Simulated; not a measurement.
Computed results, one entry a study.

```xyz
4
Lattice="4.748 4.748 -2.264 4.748 2.264 -4.748 2.264 4.748 -4.748" Properties=species:S:1:pos:R:3 pbc="T T T" subject="Screened interactions in NaTiS2 (R3m)" method="DFT, LDA, plane waves, PAW (and 1 further level or step)" program="unnamed code" settings_of_one_run="cutoff 420 eV, 12×12×12 k-mesh, smearing width 0.08 eV, default PAW, coordination {"Ti": "octahedral"}, magnetic state non-magnetic by constraint, PAW set soft 2" cost="2 runs, 14 min in all on 4 threads of Arm Neoverse V1, shared host (the runs of this entry)" notes="This run has no spin polarisation although its electron count is odd. The cell and positions are those that the Materials Project relaxed with its own functionals (PBE, PBE+U or r2SCAN), kept fixed. The bands cross the Fermi level under this constraint, which need not be the crystal’s state: magnetic order, correlation or a lattice distortion may open a gap." ti_t2g="U 2.35 eV, U′ 1.68 eV, J 0.32 eV, bare V 13.0 eV" method="constrained RPA on non-magnetic LDA, 6×6×6 mesh, static"
Na    9.804    9.804   -9.804
Ti    0.026    0.026   -0.026
S     4.771    4.771   -4.771
S     7.040    7.040   -7.040
```

[Paths, hosts, dates, memory and timing lines, banners, echoed tables and standing remarks are left out of the program output.]

[Logs are printed without paths, hosts, clocks, repeated set-up lines and the standing remarks that a program may print on its own settings, such as how far it seeks lower states.]

[Runs of the session that timed out or met a known fault of the program may be left out.]

[Hosts, paths, dates, database ids (printed as entryN), source tags and the programs' standing remarks are cut or masked in the printed files.]
